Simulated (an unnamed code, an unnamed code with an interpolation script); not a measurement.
# Settings in Wannier-interpolated G0W0: AlPO4 (P2_1)

Aim: vary the Wannier model and the GW settings for AlPO4 (P2_1) and see what the interpolated bands lose.

Method: maximally localised Wannier functions, LDA, plane waves, PAW, in the unnamed code.

### Step 1. The starting structure

The structure is monoclinic, space group P2_1 (No. 4). The conventional cell has a = 4.982 Å, b = 8.271 Å, c = 5.061 Å, α = 90.00°, β = 118.56°, γ = 90.00°. Al has 4 O at 1.72 to 1.74 Å nearest. P has 4 O at 1.51 to 1.53 Å nearest. Nearest to O lie 1 P at 1.53 Å and 1 Al at 1.74 Å. Nearest to O lie 1 P at 1.52 Å and 1 Al at 1.73 Å. Nearest to O lie 1 P at 1.51 Å and 1 Al at 1.72 Å. Nearest to O lie 1 P at 1.52 Å and 1 Al at 1.74 Å. Farther neighbours and most contacts between anions are not listed.

The cell and positions are those that the Materials Project relaxed with its own functionals (PBE, PBE+U or r2SCAN), kept fixed. The default PAW set here is soft_2. Its files were made with PBE.

### Step 2. Wannier model on 8×4×8

Localised functions give a small Hamiltonian that interpolates between mesh points at no cost.

The input, input.yaml:

```yaml
crystal:
  lattice:
    - [4.9819476768, 0.0, 0.0]
    - [0.0, 8.2712865, 0.0]
    - [-2.4196513549, 0.0, 4.4452005116]
  atoms:
    - { symbol: Al, position: [0.42046988, 0.93213348, 0.65458359] }
    - { symbol: Al, position: [0.57953012, 0.43213348, 0.34541641] }
    - { symbol: P, position: [0.2520029, 0.55838737, 0.68961628] }
    - { symbol: P, position: [0.7479971, 0.05838737, 0.31038372] }
    - { symbol: O, position: [0.43449839, 0.44584593, 0.59602941] }
    - { symbol: O, position: [0.56550161, 0.94584593, 0.40397059] }
    - { symbol: O, position: [0.91247104, 0.5442831, 0.47057667] }
    - { symbol: O, position: [0.08752896, 0.0442831, 0.52942333] }
    - { symbol: O, position: [0.35093791, 0.73168816, 0.69076896] }
    - { symbol: O, position: [0.64906209, 0.23168816, 0.30923104] }
    - { symbol: O, position: [0.6912265, 0.01096197, 0.99725292] }
    - { symbol: O, position: [0.3087735, 0.51096197, 0.00274708] }
kpoints:
  mp_grid: { grid: [4, 2, 4] }
hamiltonian:
  xc: lda
scf:
  occupations: { method: fixed }
  n_extra_bands: 97
output:
  wannier:
    kmesh: [8, 4, 8]
    projections:
      - { species: Al, l: s, shell: 3 }
      - { species: Al, l: p, shell: 3 }
      - { species: O, l: p, shell: 2 }
      - { species: P, l: s, shell: 3 }
      - { species: P, l: p, shell: 3 }
    minimise: true
    write_hr: true
    seedname: w
    conv_tol: 1.0e-06
    max_iter: 20000
    stability_check: false
    disentanglement:
      window: [-2.83, 16.7]
      frozen_window: [-2.83, 8.94]
      conv_tol: 1.0e-08
```

The run is started by

```
dft run input.yaml --threads 16 --pin off --max-ram 64512MiB --backend cuda --events-out ev --progress --plain --runs-dir out --devices 1 --max-vram 78GiB
```

Numbers of over 12 decimals in the logs are rounded to 6 here.

The program printed:

```text
scf.n_extra_bands = 97 over 32 filled bands (N_el = 64.0): the run solves 129 bands
GPUs: using 1 of 1 available (devices: 1).
Engine: dft, aarch64-unknown-linux-gnu
Pseudopotentials: kind: paw
Pseudopotential: Al, paw, valence charge 3, recommended cutoff 420 eV (normal), Al.paw
Pseudopotential: P, paw, valence charge 5, recommended cutoff 420 eV (normal), P.paw
Pseudopotential: O, paw, valence charge 6, recommended cutoff 420 eV (normal), O.paw
Functional definition: SPW92
  exchange = slater_x
  correlation = pw_c
concurrent solve slots: 10 of 16 are kept, ahead of what memory takes: no pass of the eigensolver takes more rounds on 10
[...]
Crystal: 12 atoms, lattice volume = 183.174 Å³
Basis set: ecut = 420 eV, 3579 PW (Γ)
Bands: 129, of which v1, the nominal top of the filled ones, is band 32 counted from 1 (31 counted from 0)
Symmetry: 2 space group operations
Space group: P21 (ITA 4), of the structure as read, at distance tolerance 5.7e-5 Å
k-points: 20 of 32
Non-local potential: Al, projectors of the file, l = 0: 2, l = 1: 2, l = 2: 1
Non-local potential: P, projectors of the file, l = 0: 2, l = 1: 2, l = 2: 2
Non-local potential: O, projectors of the file, l = 0: 2, l = 1: 2, l = 2: 1
PAW form: soft (Blöchl's): semilocal exchange-correlation on the pseudo side does not see the compensation charge
PAW frozen core: Al, regenerated for the run's functional, and the local potential with it (the file was generated under x = pbe(κ = 0.804, μ = 0.219515), c = pbe(β = 0.066725))
PAW frozen core: P, regenerated for the run's functional, and the local potential with it (the file was generated under x = pbe(κ = 0.804, μ = 0.219515), c = pbe(β = 0.066725))
PAW frozen core: O, regenerated for the run's functional, and the local potential with it (the file was generated under x = pbe(κ = 0.804, μ = 0.219515), c = pbe(β = 0.066725))
PAW one-centre angular grid: Al, 110 points (default); XC on 64 Gauss nodes
PAW one-centre angular grid: P, 110 points (default); XC on 64 Gauss nodes
PAW one-centre angular grid: O, 110 points (default); XC on 64 Gauss nodes
Initial density: superposition of atomic densities (neutral atoms: chi_scale 0, normalization atom), corrected by the library's trained network
Initial wavefunctions: pseudopotential atomic-orbital guess
[...]
Functional: x = slater, c = lda
SCF iter   1: F=—  HF=-6931.802668 eV  |F-HF|=—  |Δ(HF+E_count)|=         —  Δρ=1.13e-2  dr2=2.10e-1  ethr=1.77e-3  ⟨swp⟩=5.0  Hψ=9873  notcnv=0  defer=1895
preconditioner: auto → Resta (q_TF=auto, 2.290 Å⁻¹)  ε∞=1.5  [insulator: Δε(μ)=5.306 eV  Ē_g=29.625 eV  n_scr=36 (ndim 8)  ℏωp=21.9 eV  f_vac=0.259  ε∞_Penn≈1.5]
SCF iter   2: F=—  HF=-6931.743701 eV  |F-HF|=—  |Δ(HF+E_count)|=   5.90e-2  Δρ=4.01e-3  dr2=1.12e-2  ethr=3.28e-4  ⟨swp⟩=3.0  Hψ=3349  notcnv=0  defer=1897
SCF iter   3: F=—  HF=-6931.740068 eV  |F-HF|=—  |Δ(HF+E_count)|=   3.63e-3  Δρ=1.34e-3  dr2=1.72e-3  ethr=1.75e-5  ⟨swp⟩=3.0  Hψ=1335  notcnv=0  defer=1900
SCF iter   4: F=—  HF=-6931.739519 eV  |F-HF|=—  |Δ(HF+E_count)|=   5.49e-4  Δρ=2.45e-4  dr2=1.25e-4  ethr=2.70e-6  ⟨swp⟩=2.5  Hψ=1404  notcnv=0  defer=1899
SCF iter   5: F=—  HF=-6931.739258 eV  |F-HF|=—  |Δ(HF+E_count)|=   2.60e-4  Δρ=5.55e-5  dr2=5.26e-6  ethr=1.95e-7  ⟨swp⟩=2.1  Hψ=1215  notcnv=0  defer=1887
SCF iter   6: F=—  HF=-6931.739442 eV  |F-HF|=—  |Δ(HF+E_count)|=   1.83e-4  Δρ=3.51e-5  dr2=1.74e-6  ethr=8.22e-9  ⟨swp⟩=2.5  Hψ=1818  notcnv=0  defer=1888
SCF iter   7: F=-6931.739442 eV  HF=-6931.739442 eV  |F-HF|=1.86e-8  |Δ(HF+E_count)|=   5.46e-8  Δρ=5.26e-6  dr2=4.47e-8  ethr=1.56e-10  ⟨swp⟩=15.5  Hψ=26129  notcnv=0
SCF 1 converged in 7 iterations: F = -6931.739442 eV  dr2 = 4.47e-8
[...]
concurrent solve slots: 10 of 16 are kept, ahead of what memory takes: no pass of the eigensolver takes more rounds on 10
[...]
NSCF: frozen V_eff on 20 k-points
[...]
SCF converged after 7 iterations
[...]
k-point 1: bands = [... 28 lower, -0.1350, 0.0623, 0.1982, 0.4619, 6.6829, 8.7733, 8.9152, 9.4363, ... 25 higher]
  k-point 2: bands = [... 28 lower, -0.1371, -0.0948, 0.0174, 0.4612, 8.1918, 8.3236, 9.2093, 9.3578, ... 25 higher]
  k-point 19: bands = [... 28 lower, -0.0772, -0.0772, 0.1542, 0.1542, 8.5807, 8.5807, 8.9370, 8.9370, ... 25 higher]
Wannier search: line search 1 of at most 20000: gauge-dependent spread (as the search counts it) 156.0162849 Å², largest recent change 3.1e1 Å² against conv_tol 1.0e-6 Å², 0 stops escaped
Wannier search: line search 100 of at most 20000: gauge-dependent spread (as the search counts it) 12.9670738 Å², largest recent change 7.6e-2 Å² against conv_tol 1.0e-6 Å², 0 stops escaped
Wannier search: line search 200 of at most 20000: gauge-dependent spread (as the search counts it) 12.6363817 Å², largest recent change 1.5e-5 Å² against conv_tol 1.0e-6 Å², 0 stops escaped
```

Elapsed: 11 s, on 1 × NVIDIA GB200 (shared by 2 runs) with 16 threads of Arm Neoverse V2, shared host; peak memory 1.7 GiB.

The column dr2 measures how far the density is from self-consistency, as an energy; F and HF (Harris–Foulkes) agree once it is small.

Numbers from this step:

```
gauge-invariant spread     : 76.84 Å²
diagonal spread            : 0.2743 Å²
off-diagonal spread        : 12.36 Å²
total spread               : 89.47 Å²
least projectability       : 6.44e-9
localisation steps         : 273
disentanglement steps      : 858
r.m.s. interpolation error : 1.32e-4 eV
r.m.s. error near the gap  : 1.42e-4 eV
```

Near the gap the model misses directly solved bands by 0.1 meV r.m.s. and by 1 meV at most in the window tested. This tests the starting bands, not the corrections carried with them.

### Step 3. Wannier model on 4×2×4

Changes to input.yaml since step 2:

```diff
@@ -27,3 +27,3 @@
   wannier:
-    kmesh: [8, 4, 8]
+    kmesh: [4, 2, 4]
     projections:
```

The program printed:

```text
[...]
GPUs: using 1 of 1 available (devices: 1).
[...]
Crystal: 12 atoms, lattice volume = 183.174 Å³
Basis set: ecut = 420 eV, 3579 PW (Γ)
Bands: 129, of which v1, the nominal top of the filled ones, is band 32 counted from 1 (31 counted from 0)
Symmetry: 2 space group operations
[...]
k-points: 20 of 32
[...]
SCF iter   1: F=—  HF=-6931.802668 eV  |F-HF|=—  |Δ(HF+E_count)|=         —  Δρ=1.13e-2  dr2=2.10e-1  ethr=1.77e-3  ⟨swp⟩=5.0  Hψ=9873  notcnv=0  defer=1895
[...]
SCF iter   7: F=-6931.739442 eV  HF=-6931.739442 eV  |F-HF|=1.86e-8  |Δ(HF+E_count)|=   5.46e-8  Δρ=5.26e-6  dr2=4.47e-8  ethr=1.56e-10  ⟨swp⟩=15.5  Hψ=26129  notcnv=0
SCF 1 converged in 7 iterations: F = -6931.739442 eV  dr2 = 4.47e-8
[...]
NSCF: frozen V_eff on 20 k-points
[...]
SCF converged after 7 iterations
[...]
k-point 19: bands = [... 28 lower, -0.0772, -0.0772, 0.1542, 0.1542, 8.5807, 8.5807, 8.9370, 8.9370, ... 25 higher]
[...]
```

Elapsed: 5.2 s, on 1 × NVIDIA GB200 (shared by 2 runs) with 16 threads; peak memory 1.3 GiB; 13 s of CPU time.

Numbers from this step:

| Quantity | Value |
| --- | --- |
| gauge-invariant spread | 66.22 Å² |
| diagonal spread | 0.2656 Å² |
| off-diagonal spread | 11.13 Å² |
| total spread | 77.62 Å² |
| least projectability | 1.52e-8 |
| localisation steps | 1844 |
| disentanglement steps | 326 |
| r.m.s. interpolation error | 0.002411 eV |
| r.m.s. error near the gap | 0.002785 eV |

Near the gap the model misses directly solved bands by 2.8 meV r.m.s. and by 20 meV at most in the window tested. This tests the starting bands, not the corrections carried with them.

Frozen up to 8.48 eV; above it the model need not follow the bands. Electronic bands along the path, in eV, zero at the valence-band top; v1 is the highest filled band, c1 the lowest empty one:

```
  point     v4     v3     v2     v1    c1    c2    c3    c4
      Γ  -0.51  -0.31  -0.13   0.00  5.48  7.75  8.30  8.94
halfway  -0.53  -0.29  -0.18  -0.08  5.71  7.10  8.71  8.91
      Z  -0.33  -0.33  -0.23  -0.23  6.31  6.31  8.84  8.84
halfway  -0.45  -0.45  -0.26  -0.26  6.93  6.93  8.90  8.90
      D  -0.53  -0.53  -0.29  -0.29  7.95  7.95  8.48  8.48
halfway  -0.57  -0.54  -0.42  -0.09  7.80  7.91  8.61  8.70
      B  -0.60  -0.56  -0.45   0.00  7.73  7.86  8.78  8.90
halfway  -0.60  -0.40  -0.26   0.00  6.22  8.31  8.45  8.98
      Γ  -0.51  -0.31  -0.13   0.00  5.48  7.75  8.30  8.94
halfway  -0.49  -0.41  -0.20  -0.07  6.27  8.28  8.42  9.12
      A  -0.55  -0.54  -0.46  -0.06  7.80  8.11  8.55  9.08
halfway  -0.55  -0.53  -0.43  -0.13  7.90  8.14  8.51  8.80
      E  -0.54  -0.54  -0.31  -0.31  8.12  8.12  8.47  8.47
halfway  -0.43  -0.43  -0.25  -0.25  6.96  6.96  8.99  8.99
      Z  -0.33  -0.33  -0.23  -0.23  6.31  6.31  8.84  8.84
halfway  -0.45  -0.45  -0.27  -0.27  6.95  6.95  8.97  8.97
     C2  -0.47  -0.47  -0.39  -0.39  7.93  7.93  8.67  8.67
halfway  -0.55  -0.53  -0.35  -0.27  7.77  7.93  8.75  9.00
     Y2  -0.59  -0.55  -0.33  -0.20  7.69  7.88  8.94  9.19
halfway  -0.51  -0.41  -0.19  -0.13  6.24  8.27  8.50  8.85
      Γ  -0.51  -0.31  -0.13   0.00  5.48  7.75  8.30  8.94
```

The same for Kohn-Sham, solved directly:

```
point     v4     v3     v2     v1    c1    c2    c3    c4
    Γ  -0.51  -0.31  -0.13   0.00  5.48  7.75  8.30  8.90
    Z  -0.33  -0.33  -0.23  -0.23  6.31  6.31  8.82  8.82
    D  -0.53  -0.53  -0.29  -0.29  7.95  7.95  8.48  8.48
    B  -0.60  -0.56  -0.45   0.00  7.73  7.86  8.75  8.90
    Γ  -0.51  -0.31  -0.13   0.00  5.48  7.75  8.30  8.90
    A  -0.55  -0.54  -0.46  -0.06  7.80  8.11  8.55  9.07
    E  -0.54  -0.54  -0.31  -0.31  8.12  8.12  8.47  8.47
    Z  -0.33  -0.33  -0.23  -0.23  6.31  6.31  8.82  8.82
   C2  -0.47  -0.47  -0.39  -0.39  7.93  7.93  8.67  8.67
   Y2  -0.59  -0.55  -0.33  -0.20  7.69  7.88  8.93  9.19
    Γ  -0.51  -0.31  -0.13   0.00  5.48  7.75  8.30  8.90
```

### Step 4. A faulty Wannier input

Changes to input.yaml since step 3:

```diff
@@ -41,4 +41,4 @@
     disentanglement:
-      window: [-2.83, 16.7]
-      frozen_window: [-2.83, 8.94]
+      window: [-3.29, 16.24]
+      frozen_window: [-3.29, 8.48]
       conv_tol: 1.0e-08
```

The program printed:

```text
[...]
GPUs: using 1 of 1 available (devices: 1).
[...]
Crystal: 12 atoms, lattice volume = 183.174 Å³
Basis set: ecut = 420 eV, 3579 PW (Γ)
Bands: 129, of which v1, the nominal top of the filled ones, is band 32 counted from 1 (31 counted from 0)
Symmetry: 2 space group operations
[...]
k-points: 20 of 32
[...]
SCF iter   1: F=—  HF=-6931.802668 eV  |F-HF|=—  |Δ(HF+E_count)|=         —  Δρ=1.13e-2  dr2=2.10e-1  ethr=1.77e-3  ⟨swp⟩=5.0  Hψ=9873  notcnv=0  defer=1895
[...]
SCF iter   7: F=-6931.739442 eV  HF=-6931.739442 eV  |F-HF|=1.86e-8  |Δ(HF+E_count)|=   5.46e-8  Δρ=5.26e-6  dr2=4.47e-8  ethr=1.56e-10  ⟨swp⟩=15.5  Hψ=26129  notcnv=0
SCF 1 converged in 7 iterations: F = -6931.739442 eV  dr2 = 4.47e-8
[...]
SCF converged after 7 iterations
[...]
k-point 19: bands = [... 28 lower, -0.0772, -0.0772, 0.1542, 0.1542, 8.5807, 8.5807, 8.9370, 8.9370, ... 25 higher]
[...]
```

Run time: 5.5 s. Hardware: 1 × NVIDIA GB200 (shared by 2 runs) with 16 threads; peak memory 1.3 GiB.

Numbers from this step:

- gauge-invariant spread: 68.98 Å²
- diagonal spread: 0.3224 Å²
- off-diagonal spread: 14.58 Å²
- total spread: 83.88 Å²
- least projectability: 1.70e-7
- localisation steps: 1857
- disentanglement steps: 157
- r.m.s. interpolation error: 0.001980 eV
- r.m.s. error near the gap: 0.002223 eV

Frozen up to 8.02 eV; above it the model need not follow the bands. Electronic bands along the path, in eV, zero at the valence-band top; v1 is the highest filled band, c1 the lowest empty one:

```
  point     v4     v3     v2     v1    c1    c2    c3    c4
      Γ  -0.51  -0.31  -0.13   0.00  5.48  7.75  8.32  8.92
halfway  -0.53  -0.29  -0.18  -0.08  5.72  7.09  8.74  8.91
      Z  -0.33  -0.33  -0.23  -0.23  6.31  6.31  8.85  8.85
halfway  -0.45  -0.45  -0.26  -0.26  6.93  6.93  8.90  8.90
      D  -0.53  -0.53  -0.29  -0.29  7.95  7.95  8.48  8.48
halfway  -0.57  -0.54  -0.42  -0.09  7.81  7.91  8.61  8.70
      B  -0.60  -0.56  -0.45   0.00  7.73  7.86  8.77  8.90
halfway  -0.60  -0.40  -0.26   0.00  6.22  8.32  8.47  8.98
      Γ  -0.51  -0.31  -0.13   0.00  5.48  7.75  8.32  8.92
halfway  -0.49  -0.41  -0.20  -0.07  6.27  8.30  8.46  9.11
      A  -0.55  -0.54  -0.46  -0.06  7.80  8.14  8.55  9.08
halfway  -0.54  -0.54  -0.43  -0.13  7.91  8.16  8.48  8.81
      E  -0.54  -0.54  -0.31  -0.31  8.13  8.13  8.49  8.49
halfway  -0.43  -0.43  -0.25  -0.25  6.96  6.96  9.00  9.00
      Z  -0.33  -0.33  -0.23  -0.23  6.31  6.31  8.85  8.85
halfway  -0.45  -0.45  -0.27  -0.27  6.95  6.95  8.99  8.99
     C2  -0.47  -0.47  -0.39  -0.39  7.93  7.93  8.67  8.67
halfway  -0.56  -0.53  -0.35  -0.27  7.77  7.94  8.75  9.00
     Y2  -0.59  -0.55  -0.33  -0.20  7.69  7.88  8.94  9.20
halfway  -0.51  -0.41  -0.19  -0.13  6.24  8.27  8.52  8.85
      Γ  -0.51  -0.31  -0.13   0.00  5.48  7.75  8.32  8.92
```

The same for Kohn-Sham, solved directly:

(Unchanged from step 3.)

The fault put into this input: windows typed from the Fermi level.

(Part 1 of 2 ends here.)

[Paths, hosts, dates, memory and timing lines, banners, echoed tables and standing remarks are left out of the program output.]

[Logs are printed without paths, hosts, clocks, repeated set-up lines and the standing remarks that a program may print on its own settings, such as how far it seeks lower states.]

[Runs of the session that timed out or met a known fault of the program may be left out.]

[Hosts, paths, dates, database ids (printed as entryN), source tags and the programs' standing remarks are cut or masked in the printed files.]
